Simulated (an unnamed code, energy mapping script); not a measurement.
# Spin model of EuS in the rock-salt structure from collinear orders, part 2 of 2

Aim: the exchange couplings of EuS in the rock-salt structure from the energies of a few collinear orders, and the ordering temperature that they give.

PBE with U = 6.6 eV on Eu f, ortho-atomic projectors; plane waves, U on orthogonalised atomic orbitals unless named otherwise, collinear spin, no spin–orbit coupling.

So far. Step 9 (Uncompensated ++− start in cell C (6 atoms)): The run ends ferrimagnetic, 3.83 meV a magnetic atom above the parallel order of its cell. Step 10 (Parallel start in cell D (6 atoms)): The run ends ferromagnetic. For each magnetic atom its energy differs from the parallel run of the first cell by -0.24 meV, an error that one common reference would have brought in.

## 11. Uncompensated ++− start in cell D (6 atoms)

This order reverses 4 of the 12 neighbours at 4.25 Å, 4 of the 6 neighbours at 6.01 Å and 12 of the 24 neighbours at 7.36 Å, counted for an average magnetic atom.

Contents of input.yaml:

```yaml
crystal:
  lattice:
    - [0.0, 3.004001738, 3.004001738]
    - [-3.004001738, 0.0, -3.004001738]
    - [-6.008003476, -6.008003476, 6.008003476]
  atoms:
    - { symbol: Eu, position: [0.0, 0.0, 0.0], spin: 7.0 }
    - { symbol: Eu, position: [0.333333333, 0.666666667, 0.666666667], spin: 7.0 }
    - { symbol: Eu, position: [0.666666667, 0.333333333, 0.333333333], spin: -7.0 }
    - { symbol: S, position: [0.666666667, 0.333333333, 0.833333333] }
    - { symbol: S, position: [0.0, 0.0, 0.5] }
    - { symbol: S, position: [0.333333333, 0.666666667, 0.166666667] }
magnetization:
  spin_polarized: true
kpoints:
  mp_grid: { grid: [7, 7, 3] }
hamiltonian:
  xc: pbe
  hubbard:
    sites:
      - { species: Eu, l: f, u_eff: 6.6 }
      - { site: 0, l: f, u_eff: 6.6, starting_ns: [{ spin: up, occupation_matrix: eu1_major }, { spin: down, occupation_matrix: eu1_minor }] }
      - { site: 1, l: f, u_eff: 6.6, starting_ns: [{ spin: up, occupation_matrix: eu1_major }, { spin: down, occupation_matrix: eu1_minor }] }
      - { site: 2, l: f, u_eff: 6.6, starting_ns: [{ spin: up, occupation_matrix: eu1_minor }, { spin: down, occupation_matrix: eu1_major }] }
    projectors: ortho-atomic
    occupation_matrices:
      eu1_major:
        matrix:
          - [0.993, 0.0, 0.0, 0.0, 0.0, 0.0, 0.0]
          - [0.0, 0.995, 0.0, 0.0, 0.0, 0.001, 0.0]
          - [0.0, 0.0, 0.995, 0.0, 0.0, 0.0, -0.001]
          - [0.0, 0.0, 0.0, 0.996, 0.0, 0.0, 0.0]
          - [0.0, 0.0, 0.0, 0.0, 0.996, 0.0, 0.0]
          - [0.0, 0.001, 0.0, 0.0, 0.0, 0.994, 0.0]
          - [0.0, 0.0, -0.001, 0.0, 0.0, 0.0, 0.994]
      eu1_minor:
        matrix:
          - [0.003, 0.0, 0.0, 0.0, 0.0, 0.0, 0.0]
          - [0.0, 0.002, 0.0, 0.0, 0.0, -0.001, 0.0]
          - [0.0, 0.0, 0.002, 0.0, 0.0, 0.0, 0.001]
          - [0.0, 0.0, 0.0, 0.001, 0.0, 0.0, 0.0]
          - [0.0, 0.0, 0.0, 0.0, 0.001, 0.0, 0.0]
          - [0.0, -0.001, 0.0, 0.0, 0.0, 0.002, 0.0]
          - [0.0, 0.0, 0.001, 0.0, 0.0, 0.0, 0.002]
scf:
  occupations: { method: fermi_dirac, width: 0.03 }
output:
  eigenvalues: true
```

Launch:

```console
$ dft run input.yaml --threads 4 --pin off --max-ram 8192MiB --backend cpu --events-out ev --progress --plain --runs-dir out
```

The job ended after 28 s (4 threads of Arm Neoverse V1, shared host; peak memory 1 GiB; 1.7 min of CPU time).

The run ends ferrimagnetic, 1.75 meV a magnetic atom above the parallel order of its cell.

## 12. Run 9 (parallel; cell E, 6 atoms)

The parallel order again, as the reference for this cell.

This run holds the same structure in another cell (c 10.406 → 9.499 Å, α 90.0 → 102.9°, β 90.0 → 102.9°, γ 120.0 → 90.0°).

input.yaml, as its differences from that of step 11:

```diff
@@ -3,11 +3,11 @@
     - [0.0, 3.004001738, 3.004001738]
-    - [-3.004001738, 0.0, -3.004001738]
-    - [-6.008003476, -6.008003476, 6.008003476]
+    - [0.0, 3.004001738, -3.004001738]
+    - [-9.012005214, -3.004001738, 0.0]
   atoms:
     - { symbol: Eu, position: [0.0, 0.0, 0.0], spin: 7.0 }
-    - { symbol: Eu, position: [0.333333333, 0.666666667, 0.666666667], spin: 7.0 }
-    - { symbol: Eu, position: [0.666666667, 0.333333333, 0.333333333], spin: -7.0 }
-    - { symbol: S, position: [0.666666667, 0.333333333, 0.833333333] }
-    - { symbol: S, position: [0.0, 0.0, 0.5] }
-    - { symbol: S, position: [0.333333333, 0.666666667, 0.166666667] }
+    - { symbol: Eu, position: [0.333333333, 0.333333333, 0.666666667], spin: 7.0 }
+    - { symbol: Eu, position: [0.666666667, 0.666666667, 0.333333333], spin: 7.0 }
+    - { symbol: S, position: [0.833333333, 0.833333333, 0.666666667] }
+    - { symbol: S, position: [0.166666667, 0.166666667, 0.333333333] }
+    - { symbol: S, position: [0.5, 0.5, 0.0] }
 magnetization:
@@ -15,3 +15,3 @@
 kpoints:
-  mp_grid: { grid: [7, 7, 3] }
+  mp_grid: { grid: [6, 6, 6] }
 hamiltonian:
@@ -23,3 +23,3 @@
       - { site: 1, l: f, u_eff: 6.6, starting_ns: [{ spin: up, occupation_matrix: eu1_major }, { spin: down, occupation_matrix: eu1_minor }] }
-      - { site: 2, l: f, u_eff: 6.6, starting_ns: [{ spin: up, occupation_matrix: eu1_minor }, { spin: down, occupation_matrix: eu1_major }] }
+      - { site: 2, l: f, u_eff: 6.6, starting_ns: [{ spin: up, occupation_matrix: eu1_major }, { spin: down, occupation_matrix: eu1_minor }] }
     projectors: ortho-atomic
```

Wall time 32 s (4 threads); peak memory 1 GiB.

The run ends ferromagnetic. For each magnetic atom its energy differs from the parallel run of the first cell by -0.06 meV, an error that one common reference would have brought in.

## 13. Order 10: uncompensated ++−, cell E of 6 atoms

This order reverses 5.33 of the 12 neighbours at 4.25 Å, 1.33 of the 6 neighbours at 6.01 Å and 16 of the 24 neighbours at 7.36 Å, counted for an average magnetic atom.

input.yaml, as its differences from that of step 12:

```diff
@@ -8,3 +8,3 @@
     - { symbol: Eu, position: [0.333333333, 0.333333333, 0.666666667], spin: 7.0 }
-    - { symbol: Eu, position: [0.666666667, 0.666666667, 0.333333333], spin: 7.0 }
+    - { symbol: Eu, position: [0.666666667, 0.666666667, 0.333333333], spin: -7.0 }
     - { symbol: S, position: [0.833333333, 0.833333333, 0.666666667] }
@@ -23,3 +23,3 @@
       - { site: 1, l: f, u_eff: 6.6, starting_ns: [{ spin: up, occupation_matrix: eu1_major }, { spin: down, occupation_matrix: eu1_minor }] }
-      - { site: 2, l: f, u_eff: 6.6, starting_ns: [{ spin: up, occupation_matrix: eu1_major }, { spin: down, occupation_matrix: eu1_minor }] }
+      - { site: 2, l: f, u_eff: 6.6, starting_ns: [{ spin: up, occupation_matrix: eu1_minor }, { spin: down, occupation_matrix: eu1_major }] }
     projectors: ortho-atomic
```

Elapsed: 23 s, on 4 threads; peak memory 1 GiB.

The run ends ferrimagnetic, 3.27 meV a magnetic atom above the parallel order of its cell.

## 14. Mapping onto a Heisenberg model

Each energy difference is a sum of couplings weighted by the pairs that the order reverses. A few near shells are fitted to the differences by least squares. Energies are those extrapolated to zero occupation width, not the free energies F.

Energies from the parallel order of the same cell:

```csv
order,atoms,energy (meV a magnetic atom),moments (μB),moments kept as typed,"opposed neighbours at 4.25, 6.01, 7.36 Å"
parallel in cell A,4,0.00,6.89,yes,"0, 0, 0"
compensated +− in cell A,4,5.28,6.88,yes,"8, 0, 16"
parallel in cell B,4,0.00,6.89,yes,"0, 0, 0"
compensated +− in cell B,4,2.60,6.89,yes,"6, 6, 12"
parallel in cell C,6,0.00,6.89,yes,"0, 0, 0"
uncompensated ++− in cell C,6,3.83,6.88,yes,"6.67, 2.67, 8"
parallel in cell D,6,0.00,6.89,yes,"0, 0, 0"
uncompensated ++− in cell D,6,1.75,6.89,yes,"4, 4, 12"
parallel in cell E,6,0.00,6.89,yes,"0, 0, 0"
uncompensated ++− in cell E,6,3.27,6.88,yes,"5.33, 1.33, 16"
```

The Heisenberg fit (each pair counts twice, positive J is ferromagnetic):

```csv
pair,distance (Å),neighbours,J (meV)
Eu–Eu,4.25,12,0.330
Eu–Eu,6.01,6,-0.114
Eu–Eu,7.36,24,8.0e-4
```

Adding the shell at 8.50 Å gives 0.33, -0.11, 6.4e-4 and 0.0031 meV and a mean-field temperature of 25.6 K.

In mean field these couplings order at 25.5 K, at q = 0 (the pattern repeats with the chemical cell).

## 15. Finite temperature

Mean field ignores fluctuations and overstates the ordering temperature, so the model is also sampled. The heat capacity peaks where order sets in.

Classical unit spins with these couplings on 8×8×8 copies of a cell that holds the lowest order (512 spins), heat-bath sweeps, cooled from random directions, 1009 sweeps to settle and 3027 measured at each temperature, averaged over 4 runs.

```csv
T (K),order along the lowest pattern,net moment,heat capacity (k_B a spin)
3.06,0.95,0.95,1.02
5.23,0.90,0.90,1.07
8.49,0.83,0.83,1.16
10.7,0.78,0.78,1.30
12.8,0.72,0.72,1.38
16.1,0.59,0.59,1.83
18.3,0.44,0.44,2.12
20.4,0.23,0.23,1.31
22.6,0.14,0.14,0.61
25.9,0.10,0.10,0.37
28.0,0.09,0.09,0.27
```

The smoothed heat capacity peaks at 18.1 K.

## 16. Results

```
lowest order tried                    : parallel
largest fitted value, Eu–Eu at 4.25 Å : 0.330 meV
ordering temperature, mean field      : 25.5 K
heat-capacity peak, Monte Carlo       : 18.1 K
```

What this shows: Of the orders tried, EuS in the rock-salt structure prefers parallel moments under PBE+U (6.6 eV), and the heat capacity of the fitted model peaks near 18 K (Monte Carlo, classical spins). The largest fitted coupling is the Eu–Eu pair at 4.25 Å, ferromagnetic at 0.33 meV, across a ligand at about 90°. The orders also reverse pairs at 8.50 Å, which are not fitted, so the fitted values hold their part too. With 5 differences for 3 couplings the fit misses by 0.024 meV at most, a small part of the spread. Moments change by under 0.1 % against the parallel run of the same cell, so their size stays put. Monte Carlo puts the peak at 0.71 of the mean-field temperature, since mean field leaves out fluctuations. In tests on simple cubic and body-centred models such peaks lay 5 to 6 % under the bulk value. The parallel order holds 7 μB a magnetic atom, spin 3.5; the common factor (S+1)/S would raise the classical 18.1 K to 23.3 K, a correction that often overshoots. The classical value and the one scaled by (S+1)/S differ by a factor of 1.3, so closeness of either to the measured temperature is partly a matter of convention. The cell was built from a prototype and relaxed; a distortion that needs a larger cell, or another structure that the compound may prefer, is not captured.

22 further runs of the session are left out of this account and of its counts and ranges: runs hit by known faults of a program or its files, repeats, responses too ill-conditioned to give a U, cells squeezed past sense, harmless faults, or fits whose shells could not be counted again from the structure.

Comparison with the measured values:

| quantity | measured | PBE (U 6.9 eV) | PBE+U (6.6 eV), Monte Carlo | PBE+U (6.6 eV), Monte Carlo × (S+1)/S |
| --- | --- | --- | --- | --- |
| lattice constant a (Å) | 5.9691 | 6.008 (+0.7 %) | - | - |
| ordering temperature (spin model) (K) | 16.2 | - | 18.1 (+11.7 %) | 23.3 (+43.7 %) |

Measured values from pmc:9457925 (2022) and pmc:8786971 (2022).

**Verdict.** The lattice constant a is off by +0.7 %. The ordering temperature is off by +11.7 % at PBE+U (6.6 eV), Monte Carlo: fair agreement. The grades are ours: good and fair within 0.7 and 1.5 % for the lattice constant a. Zero-point motion and thermal expansion are not in the computed lattice constants.

[Logs and program files are shortened in this print: banners, set-up blocks, solver, clock and traceback lines can be left out without a mark of their own.]

[Logs are printed without paths, hosts, clocks, repeated set-up lines and the standing remarks that a program may print on its own settings, such as how far it seeks lower states.]

[Hosts, paths, dates, database ids (printed as entryN), source tags and the programs' standing remarks are cut or masked in the printed files.]

[Where a cell is said to come from a database of computed structures, the database is the Materials Project.]
